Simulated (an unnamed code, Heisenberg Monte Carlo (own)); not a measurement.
**CuNi3: a mean-field model with two kinds of site, by hand**

CuNi3 holds two kinds of magnetic site. Work out the mean-field ordering temperature by hand from the computed couplings, and check the program's value.

Calculated with the unnamed code; PBEsol; plane-wave spin-polarised DFT, collinear, PAW, exchange couplings from one run's states; PAW set soft_1.

In doubt: couplings from runs with rigid moments are approximate, which bears on exchange couplings and what follows from them.

**1. The structure**

Symmetry: I4/mmm, No. 139, tetragonal system. Conventional cell: a = 3.512 Å, b = 3.512 Å, c = 6.938 Å, α = 90.00°, β = 90.00°, γ = 90.00°. Nearest to Cu lie 12 Ni at 2.47 to 2.48 Å. Ni has 8 Ni at 2.47 to 2.48 Å and 4 Cu at 2.47 Å nearest. Nearest to Ni lie 8 Ni at 2.47 Å and 4 Cu at 2.48 Å. Farther neighbours are not listed.

Structure file:

```cif
data_structure
_symmetry_space_group_name_H-M 'I4/mmm'
_symmetry_Int_Tables_number 139
_cell_length_a 3.5124
_cell_length_b 3.5124
_cell_length_c 6.9384
_cell_angle_alpha 90.000
_cell_angle_beta 90.000
_cell_angle_gamma 90.000
_cell_volume 85.60
loop_
_atom_site_label
_atom_site_type_symbol
_atom_site_symmetry_multiplicity
_atom_site_Wyckoff_symbol
_atom_site_fract_x
_atom_site_fract_y
_atom_site_fract_z
_atom_site_occupancy
Cu1 Cu 2 a 0.00000 0.00000 0.00000 1
Ni1 Ni 4 d 0.00000 0.50000 0.25000 1
Ni2 Ni 2 b 0.50000 0.50000 0.00000 1
```

**2. The couplings**

input.yaml

```yaml
crystal:
  lattice:
    - [-1.75621184, 1.75621184, 3.46917857]
    - [1.75621184, -1.75621184, 3.46917857]
    - [1.75621184, 1.75621184, -3.46917857]
  atoms:
    - { symbol: Cu, position: [0.0, 0.0, 0.0] }
    - { symbol: Ni, position: [0.75, 0.25, 0.5], spin: 0.5 }
    - { symbol: Ni, position: [0.25, 0.75, 0.5], spin: 0.5 }
    - { symbol: Ni, position: [0.5, 0.5, 0.0], spin: 0.5 }
magnetization:
  spin_polarized: true
kpoints:
  mp_grid: { grid: [16, 16, 16] }
  band_path:
    path:
      - [0.0, 0.0, 0.0]
      - [0.0, 0.0, 0.5]
      - [0.25, 0.25, 0.25]
      - [0.0, 0.5, 0.0]
      - [0.0, 0.0, 0.0]
      - [0.5, 0.5, -0.5]
      - [0.3140679016, 0.6859320984, -0.3140679016]
    npoints: 11
hamiltonian:
  xc: pbesol
  pseudopotentials: { kind: paw, paw: { folder: soft_1 }, xc_functional: pbe }
scf:
  occupations: { method: fermi_dirac, width: 0.1 }
  lower_state_search: "off"
output:
  write_bands: true
  eigenstates:
    nscf_kmesh: { grid: [16, 16, 16] }
    top_band: c74
    exchange_couplings: { magnetic: [{ species: Ni }] }
checkpoint:
  read: ground.run
```

Started as:

```console
dft run input.yaml --threads 4 --pin off --max-ram 8192MiB --backend cpu --events-out ev --progress --plain --runs-dir out
```

Numbers of over 12 decimals in the logs are rounded to 6 here.

The program printed:

```text
[...]
k-point 0 ↑: bands = [... 33 lower, 17.5703, 17.6502, 17.6502, 17.8484, 20.4468, 25.6061, 25.6061, 25.6678, ... 4 higher]
  k-point 1 ↑: bands = [... 33 lower, 17.4302, 17.5274, 17.6247, 17.7960, 20.7712, 24.8464, 24.9388, 25.2717, ... 4 higher]
  k-point 2 ↑: bands = [... 33 lower, 17.3056, 17.4073, 17.5357, 17.6992, 21.5559, 23.6093, 23.7154, 24.7015, ... 4 higher]
  k-point 348 ↓: bands = [... 33 lower, 17.8390, 18.2044, 18.2894, 18.2894, 18.5122, 20.1442, 20.1442, 27.1428, ... 4 higher]
[key lines of the parts left out:]
SCF converged after 2 iterations
Magnetization: 1.4593 μB (37.2297 up, 35.7703 down)
Free energy (F): -24003.678437 eV
Fermi energy:    18.047852 eV
```

Run time: 4.4 min. Hardware: 4 threads of Arm Neoverse V2, shared host; peak memory 2.1 GiB.

No rotation is typed; constrained moments failed or did not fit here, and the run fell back to rigid ones.

This run about the ferromagnetic state, at rigid moments, gave the couplings below, with E = −Σ J_ij e_i·e_j over ordered pairs of unit vectors. The magnetic atoms fall into two kinds: Ni(A) (Ni2 and Ni3) and Ni(B) (Ni4). For one atom of each kind the table lists the shells whose term z × |J| reaches 1 % of the larger total from either end (a cut chosen so that the result stays within 4 % of the full sum); s is +1 for parallel and −1 for opposed moments in this state.

| from | to | distance (Å) | z | s | J (meV) | z s J (meV) |
| --- | --- | --- | --- | --- | --- | --- |
| Ni(A) | Ni(A) | 2.48 | 4 | +1 | 2.38 | 9.52 |
| Ni(A) | Ni(A) | 4.27 | 8 | +1 | 0.226 | 1.81 |
| Ni(A) | Ni(A) | 4.94 | 4 | +1 | 0.113 | 0.452 |
| Ni(A) | Ni(A) | 4.94 | 4 | +1 | 0.218 | 0.872 |
| Ni(A) | Ni(A) | 5.55 | 8 | +1 | 0.0407 | 0.326 |
| Ni(A) | Ni(A) | 6.06 | 8 | +1 | -0.0422 | -0.338 |
| Ni(A) | Ni(A) | 6.55 | 16 | +1 | 0.0574 | 0.918 |
| Ni(A) | Ni(A) | 7.45 | 4 | +1 | -0.123 | -0.492 |
| Ni(A) | Ni(B) | 2.47 | 4 | +1 | 2.8 | 11.2 |
| Ni(A) | Ni(B) | 4.29 | 8 | +1 | 0.239 | 1.91 |
| Ni(A) | Ni(B) | 6.52 | 8 | +1 | 0.0746 | 0.597 |
| Ni(A) | Ni(B) | 6.57 | 8 | +1 | 0.0369 | 0.295 |
| Ni(B) | Ni(A) | 2.47 | 8 | +1 | 2.8 | 22.4 |
| Ni(B) | Ni(A) | 4.29 | 16 | +1 | 0.239 | 3.82 |
| Ni(B) | Ni(A) | 6.52 | 16 | +1 | 0.0746 | 1.19 |
| Ni(B) | Ni(A) | 6.57 | 16 | +1 | 0.0369 | 0.590 |
| Ni(B) | Ni(B) | 4.27 | 8 | +1 | 0.285 | 2.28 |
| Ni(B) | Ni(B) | 4.97 | 4 | +1 | 0.148 | 0.592 |
| Ni(B) | Ni(B) | 6.55 | 16 | +1 | 0.0245 | 0.392 |

**3. The molecular fields**

Let m_A and m_B be the thermal means along each atom's own direction. Each pair counts twice, so an atom of kind a feels h_a = 2 Σ_b M_ab m_b, with M_ab the sum of z s J from a to the atoms of kind b. For classical unit spins m_a ≈ h_a/(3 k_BT) near the transition, so order sets in where k_BT = (2/3) λ, with λ the largest eigenvalue of M.

| M (meV) | to Ni(A) | to Ni(B) |
| --- | --- | --- |
| from Ni(A) | 13.07 | 14.00 |
| from Ni(B) | 28.01 | 3.264 |

λ = (M_AA + M_BB)/2 + √[((M_AA − M_BB)/2)² + M_AB M_BA] = 8.165 + √[(4.901)² + 392.2] = 28.6 meV, so T = 2 × 28.57 / (3 × 0.08617) = 221 K. The program, with all shells, gives 228 K.

**4. Results**

| Property | Result |
| --- | --- |
| largest eigenvalue of M | 28.6 meV |
| mean-field temperature by hand | 221 K |
| mean-field temperature of the program | 228 K |

**Reading.** The 2 × 2 matrix gives a mean-field temperature of 221 K, 3.2 % from the program's value. The eigenvector has m_B/m_A = 1.1: just below the transition Ni(B) carries the larger order. With fluctuations the other estimates are 190 K by Tyablikov, 171 K by Monte Carlo (own code), smoothed heat-capacity peak and 191 K by its susceptibility peak.

To bear in mind: On simple test lattices, Monte Carlo cells of this size put the heat-capacity peak about 5 % under the transition. In sibling runs with other settings (strain; 6 of 6 at rigid moments) the mean-field temperature, where this order stays the lowest by its couplings, runs from 193 to 249 K. This exercise is set only for crystals whose listed pairs give the program's mean-field value within 4 %, so that agreement is no test of the method. Temperatures are for classical spins of fixed length. Couplings at rigid moments can miss size and sign. Moments collapsed or turned in other starts, so a Heisenberg model is a rough guide here. The cell is a computed entry of a database, at its computed volume; whether it is the phase that this substance takes at low temperature was not checked, so the results belong to this structure alone. The program's own search for lower states was off in the run that this rests on.

[Logs and program files are shortened in this print: banners, set-up blocks, solver, clock and traceback lines can be left out without a mark of their own.]

[Logs are printed without paths, hosts, clocks, repeated set-up lines and the standing remarks that a program may print on its own settings, such as how far it seeks lower states.]

[Hosts, paths, dates, database ids (printed as entryN), source tags and the programs' standing remarks are cut or masked in the printed files.]

[Where a cell is said to come from a database of computed structures, the database is the Materials Project.]
